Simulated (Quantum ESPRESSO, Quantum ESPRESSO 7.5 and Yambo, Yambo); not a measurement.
## Beyond one shot: PbO (P4/nmm)

Wanted: G0W0 and self-consistent gaps of PbO (P4/nmm).

Program: Quantum ESPRESSO 7.5 and Yambo 5.3.0. Level of theory: PBE and many-body steps on it, plane waves. Results are calculated unless marked as measured.

Report form: the programs' logs are mostly left out.

The database entry behind the starting cell differs from later determinations by our own check (c about 1 % long), so it need not match the best structure at ambient conditions.

### 1. The starting structure

The structure is tetragonal, space group P4/nmm (No. 129). Conventional cell: a = 3.960 Å, b = 3.960 Å, c = 5.070 Å, α = 90.00°, β = 90.00°, γ = 90.00°. Pb has 4 O at 2.32 Å nearest. Nearest to O lie 4 Pb at 2.32 Å. Farther neighbours and most contacts between anions are not listed.

The cell and positions come from the Crystallography Open Database and are kept as given unless a step says otherwise. Spin-orbit coupling is left out unless a step names it.

### 2. Empty states on the mesh, 4×4×2 mesh, 145 bands

This step: Quantum ESPRESSO 7.5; DFT, PBE, plane waves, norm-conserving pseudopotentials.

The sums over transitions need many empty states on a uniform mesh; this step solves for them.

Input file pw.in:

```
&control
  calculation = 'nscf'
  prefix = 'x'
  outdir = 'o'
  pseudo_dir = 'pseudo'
/
&system
  ibrav = 0
  nat = 4
  ntyp = 2
  ecutwfc = 76.0
  nbnd = 145
  force_symmorphic = .true.
/
&electrons
  conv_thr = 1e-9
  electron_maxstep = 80
  diago_full_acc = .true.
  diago_thr_init = 5e-6
/
ATOMIC_SPECIES
  Pb 207.2 Pb.upf
  O 15.999 O.upf
CELL_PARAMETERS angstrom
  3.9600000000 0.0000000000 0.0000000000
  0.0000000000 3.9600000000 0.0000000000
  0.0000000000 0.0000000000 5.0700000000
ATOMIC_POSITIONS crystal
  Pb 0.0000000000 0.5000000000 0.2385140000
  Pb 0.5000000000 0.0000000000 0.7614860000
  O 0.0000000000 0.0000000000 0.0000000000
  O 0.5000000000 0.5000000000 0.0000000000
K_POINTS automatic
  4 4 2 0 0 0
```

Started as:

```console
$ OMP_NUM_THREADS=1 mpirun -n 8 pw.x -nk 4 -in pw.in > pw.out
```

It took 7.6 s on 8 MPI ranks of Intel Xeon 6975P-C (Granite Rapids), shared host; peak memory 0.76 GiB; 59 s of CPU time.

This step gave:

* gap: 1.140 eV
* k of the valence top: 0, 0, 0
* k of the conduction bottom: -0.5, -0.5, 0
* least direct gap: 2.140 eV
* k points computed: 12
* lowest point of the top converged band, above the valence top: 66.6389 eV

On this mesh the gap is 1.140 eV.

The density comes from a self-consistent run that is not shown.

### 3. Conversion and set-up

This step: Yambo 5.3.0; conversion and set-up on PBE, plane waves, norm-conserving pseudopotentials.

The states are converted to the many-body program's format and the q mesh is built.

Started as:

```console
$ (cd o/x.save; p2y > p2y.log; mv SAVE ../..); yambo > setup.log
```

### 4. G0W0

G0W0 replaces the xc potential by the self-energy, built once from these orbitals. Only a window of levels is corrected, while the sums run over the empty bands that the input names.

This step: G0W0 on PBE, plane waves, norm-conserving pseudopotentials.

Input file gw1.in:

```
HF_and_locXC
gw0
dyson
ppa
em1d
rim_cut
RandQpts= 1000000
RandGvec= 1 RL
EXXRLvcs= 76 Ry
VXCRLvcs= 304 Ry
Chimod= "HARTREE"
% BndsRnXp
 1 | 145 |
%
NGsBlkXp= 11 Ry
% LongDrXp
 1 | 1 | 1 |
%
% GbndRnge
 1 | 145 |
%
DysSolver= "n"
ExtendOut
PPAPntXp= 27.21138 eV
% QPkrange
 1 | 1 | 27 | 30 |
 11 | 11 | 27 | 30 |
%
```

Started as:

```console
$ OMP_NUM_THREADS=1 mpirun -n 8 yambo -F gw1.in -J gw1 -C gw1 > gw1.log
```

Numbers from this step:

* G0W0 gap on the points computed: 1.214 eV
* starting gap on the mesh: 1.140 eV
* k of the valence top: 0, 0, 0
* k of the conduction bottom: -0.5, -0.5, 0
* least direct G0W0 gap on the computed points: 2.095 eV
* Z at the valence top: 0.7890
* Z at the conduction bottom: 0.8363

The gap on the mesh goes from 1.14 eV to 1.21 eV, a correction of +0.07 eV.

### 5. evGW0, cycle 1

This step: evGW0 on PBE, plane waves, norm-conserving pseudopotentials.

gw3.in, as its differences from gw1.in of step 4:

```diff
@@ -25,4 +25,4 @@
 % QPkrange
- 1 | 1 | 27 | 30 |
- 11 | 11 | 27 | 30 |
+ 1 | 12 | 26 | 31 |
 %
+GfnQPdb= "E < ./gw2/ndb.QP"
```

Started as:

```console
$ OMP_NUM_THREADS=1 mpirun -n 8 yambo -F gw3.in -J gw3,gw1_W -C gw3 > gw3.log
```

This step gave:

```
quasiparticle gap on the mesh                         : 1.251 eV
gap of the density functional on the mesh             : 1.140 eV
k of the valence top                                  : 0, 0, 0
k of the conduction bottom                            : -0.5, -0.5, 0
least direct quasiparticle gap on the computed points : 2.142 eV
Z at the valence top                                  : 0.7934
Z at the conduction bottom                            : 0.8410
```

Against G0W0 in Yambo (4×4×2 mesh, 145 bands, screening to 149.7 eV, Godby-Needs plasmon pole), the gap moves by +0.037 eV.

The program's own table gives 1.263 eV, which is too large where the input levels are shifted: this version takes Σc at the unshifted level E₀, yet steps from the shifted one. The value above is the Newton step from E₀, E₀ + Z(Σc + Σx − Vxc), rebuilt from the printed columns.

### 6. evGW0, cycle 2

The corrected levels of the last cycle go back in.

gw4.in, as its differences from gw3.in of step 5:

```diff
@@ -27,2 +27,2 @@
 %
-GfnQPdb= "E < ./gw2/ndb.QP"
+GfnQPdb= "E < ./gw3_fix/ndb.QP"
```

Started as:

```console
$ OMP_NUM_THREADS=1 mpirun -n 8 yambo -F gw4.in -J gw4,gw1_W -C gw4 > gw4.log
```

This step gave:

* quasiparticle gap on the mesh: 1.257 eV
* gap of the density functional on the mesh: 1.140 eV
* k of the valence top: 0, 0, 0
* k of the conduction bottom: -0.5, -0.5, 0
* least direct quasiparticle gap on the computed points: 2.153 eV

Against the cycle before, the gap moves by +0.007 eV.

The program's own table gives 1.275 eV, which is too large where the input levels are shifted: this version takes Σc at the unshifted level E₀, yet steps from the shifted one. The value above is the Newton step from E₀, E₀ + Z(Σc + Σx − Vxc), rebuilt from the printed columns.

### 7. evGW, cycle 1

This step: evGW on PBE, plane waves, norm-conserving pseudopotentials.

gw5.in, as its differences from gw4.in of step 6:

```diff
@@ -27,2 +27,3 @@
 %
-GfnQPdb= "E < ./gw3_fix/ndb.QP"
+GfnQPdb= "E < ./gw2/ndb.QP"
+XfnQPdb= "E < ./gw2/ndb.QP"
```

Started as:

```console
$ OMP_NUM_THREADS=1 mpirun -n 8 yambo -F gw5.in -J gw5 -C gw5 > gw5.log
```

Numbers from this step:

```
quasiparticle gap on the mesh                         : 1.374 eV
gap of the density functional on the mesh             : 1.140 eV
k of the valence top                                  : 0, 0, 0
k of the conduction bottom                            : -0.5, -0.5, 0
least direct quasiparticle gap on the computed points : 2.306 eV
```

Against G0W0 in Yambo (4×4×2 mesh, 145 bands, screening to 149.7 eV, Godby-Needs plasmon pole), the gap moves by +0.160 eV.

The program's own table gives 1.385 eV, which is too large where the input levels are shifted: this version takes Σc at the unshifted level E₀, yet steps from the shifted one. The value above is the Newton step from E₀, E₀ + Z(Σc + Σx − Vxc), rebuilt from the printed columns.

### 8. evGW, cycle 2

gw6.in, as its differences from gw5.in of step 7:

```diff
@@ -27,3 +27,3 @@
 %
-GfnQPdb= "E < ./gw2/ndb.QP"
-XfnQPdb= "E < ./gw2/ndb.QP"
+GfnQPdb= "E < ./gw5_fix/ndb.QP"
+XfnQPdb= "E < ./gw5_fix/ndb.QP"
```

Started as:

```console
$ OMP_NUM_THREADS=1 mpirun -n 8 yambo -F gw6.in -J gw6 -C gw6 > gw6.log
```

This step gave:

```yaml
quasiparticle_gap_on_the_mesh: 1.436 eV
gap_of_the_density_functional_on_the_mesh: 1.140 eV
k_of_the_valence_top: 0, 0, 0
k_of_the_conduction_bottom: -0.5, -0.5, 0
least_direct_quasiparticle_gap_on_the_computed_points: 2.392 eV
```

Against the cycle before, the gap moves by +0.062 eV.

The program's own table gives 1.470 eV, which is too large where the input levels are shifted: this version takes Σc at the unshifted level E₀, yet steps from the shifted one. The value above is the Newton step from E₀, E₀ + Z(Σc + Σx − Vxc), rebuilt from the printed columns.

### 9. evGW, cycle 3

gw7.in, as its differences from gw6.in of step 8:

```diff
@@ -27,3 +27,3 @@
 %
-GfnQPdb= "E < ./gw5_fix/ndb.QP"
-XfnQPdb= "E < ./gw5_fix/ndb.QP"
+GfnQPdb= "E < ./gw6_fix/ndb.QP"
+XfnQPdb= "E < ./gw6_fix/ndb.QP"
```

Started as:

```console
$ OMP_NUM_THREADS=1 mpirun -n 8 yambo -F gw7.in -J gw7 -C gw7 > gw7.log
```

This step gave:

```
quasiparticle gap on the mesh                         : 1.458 eV
gap of the density functional on the mesh             : 1.140 eV
k of the valence top                                  : 0, 0, 0
k of the conduction bottom                            : -0.5, -0.5, 0
least direct quasiparticle gap on the computed points : 2.422 eV
```

Against the cycle before, the gap moves by +0.022 eV.

The program's own table gives 1.501 eV, which is too large where the input levels are shifted: this version takes Σc at the unshifted level E₀, yet steps from the shifted one. The value above is the Newton step from E₀, E₀ + Z(Σc + Σx − Vxc), rebuilt from the printed columns.

### 10. evGW, cycle 4

gw8.in, as its differences from gw7.in of step 9:

```diff
@@ -27,3 +27,3 @@
 %
-GfnQPdb= "E < ./gw6_fix/ndb.QP"
-XfnQPdb= "E < ./gw6_fix/ndb.QP"
+GfnQPdb= "E < ./gw7_fix/ndb.QP"
+XfnQPdb= "E < ./gw7_fix/ndb.QP"
```

Started as:

```console
$ OMP_NUM_THREADS=1 mpirun -n 8 yambo -F gw8.in -J gw8 -C gw8 > gw8.log
```

This step gave:

| Quantity | Value |
| --- | --- |
| quasiparticle gap on the mesh | 1.465 eV |
| gap of the density functional on the mesh | 1.140 eV |
| k of the valence top | 0, 0, 0 |
| k of the conduction bottom | -0.5, -0.5, 0 |
| least direct quasiparticle gap on the computed points | 2.432 eV |

Against the cycle before, the gap moves by +0.007 eV.

The program's own table gives 1.511 eV, which is too large where the input levels are shifted: this version takes Σc at the unshifted level E₀, yet steps from the shifted one. The value above is the Newton step from E₀, E₀ + Z(Σc + Σx − Vxc), rebuilt from the printed columns.

### 11. The runs together

```
           run   mesh  bands  screening cutoff (eV)  DFT gap (eV)  gap on the mesh (eV)  direct (eV)
          G0W0  4×4×2    145                  149.7         1.140                 1.214        2.095
evGW0, cycle 1  4×4×2    145                  149.7         1.140                 1.251        2.142
evGW0, cycle 2  4×4×2    145                  149.7         1.140                 1.257        2.153
 evGW, cycle 1  4×4×2    145                  149.7         1.140                 1.374        2.306
 evGW, cycle 2  4×4×2    145                  149.7         1.140                 1.436        2.392
 evGW, cycle 3  4×4×2    145                  149.7         1.140                 1.458        2.422
 evGW, cycle 4  4×4×2    145                  149.7         1.140                 1.465        2.432
```

### 12. Results

```json
{
  "G0W0": "1.214 eV",
  "evGW0, cycle 1": "1.251 eV",
  "evGW0, cycle 2": "1.257 eV",
  "evGW, cycle 1": "1.374 eV",
  "evGW, cycle 2": "1.436 eV",
  "evGW, cycle 3": "1.458 eV",
  "evGW, cycle 4": "1.465 eV",
  "known limits": "not at the basis limit; no spin-orbit coupling; coarse k mesh"
}
```

evGW0 ends at 1.26 eV, +0.04 eV from G0W0, after 2 cycles; the last moved the gap by 0.007 eV. evGW ends at 1.47 eV, +0.25 eV from G0W0, after 4 cycles; the last moved the gap by 0.007 eV. Bands and cutoff are finite, so the gap is not at the basis limit. The miss can reach some tenths of an eV and take either sign; the mesh is an error of its own. The 4×4×2 mesh is coarse for this cell, which bears on the long-range parts of exchange and screening. Where an edge is built on 6p states of lead, bismuth or thallium, scalar-relativistic gaps usually stand too wide, by a few tenths to over one eV. The many-body steps are scalar-relativistic: spin-orbit coupling is not in them.

[Paths, hosts, dates, memory and timing lines, banners, echoed tables and standing remarks are left out of the program output.]

[Logs are printed without paths, hosts, clocks, repeated set-up lines and the standing remarks that a program may print on its own settings, such as how far it seeks lower states.]

[Runs of the session that timed out or met a known fault of the program may be left out.]

[Hosts, paths, dates, database ids (printed as entryN), source tags and the programs' standing remarks are cut or masked in the printed files.]
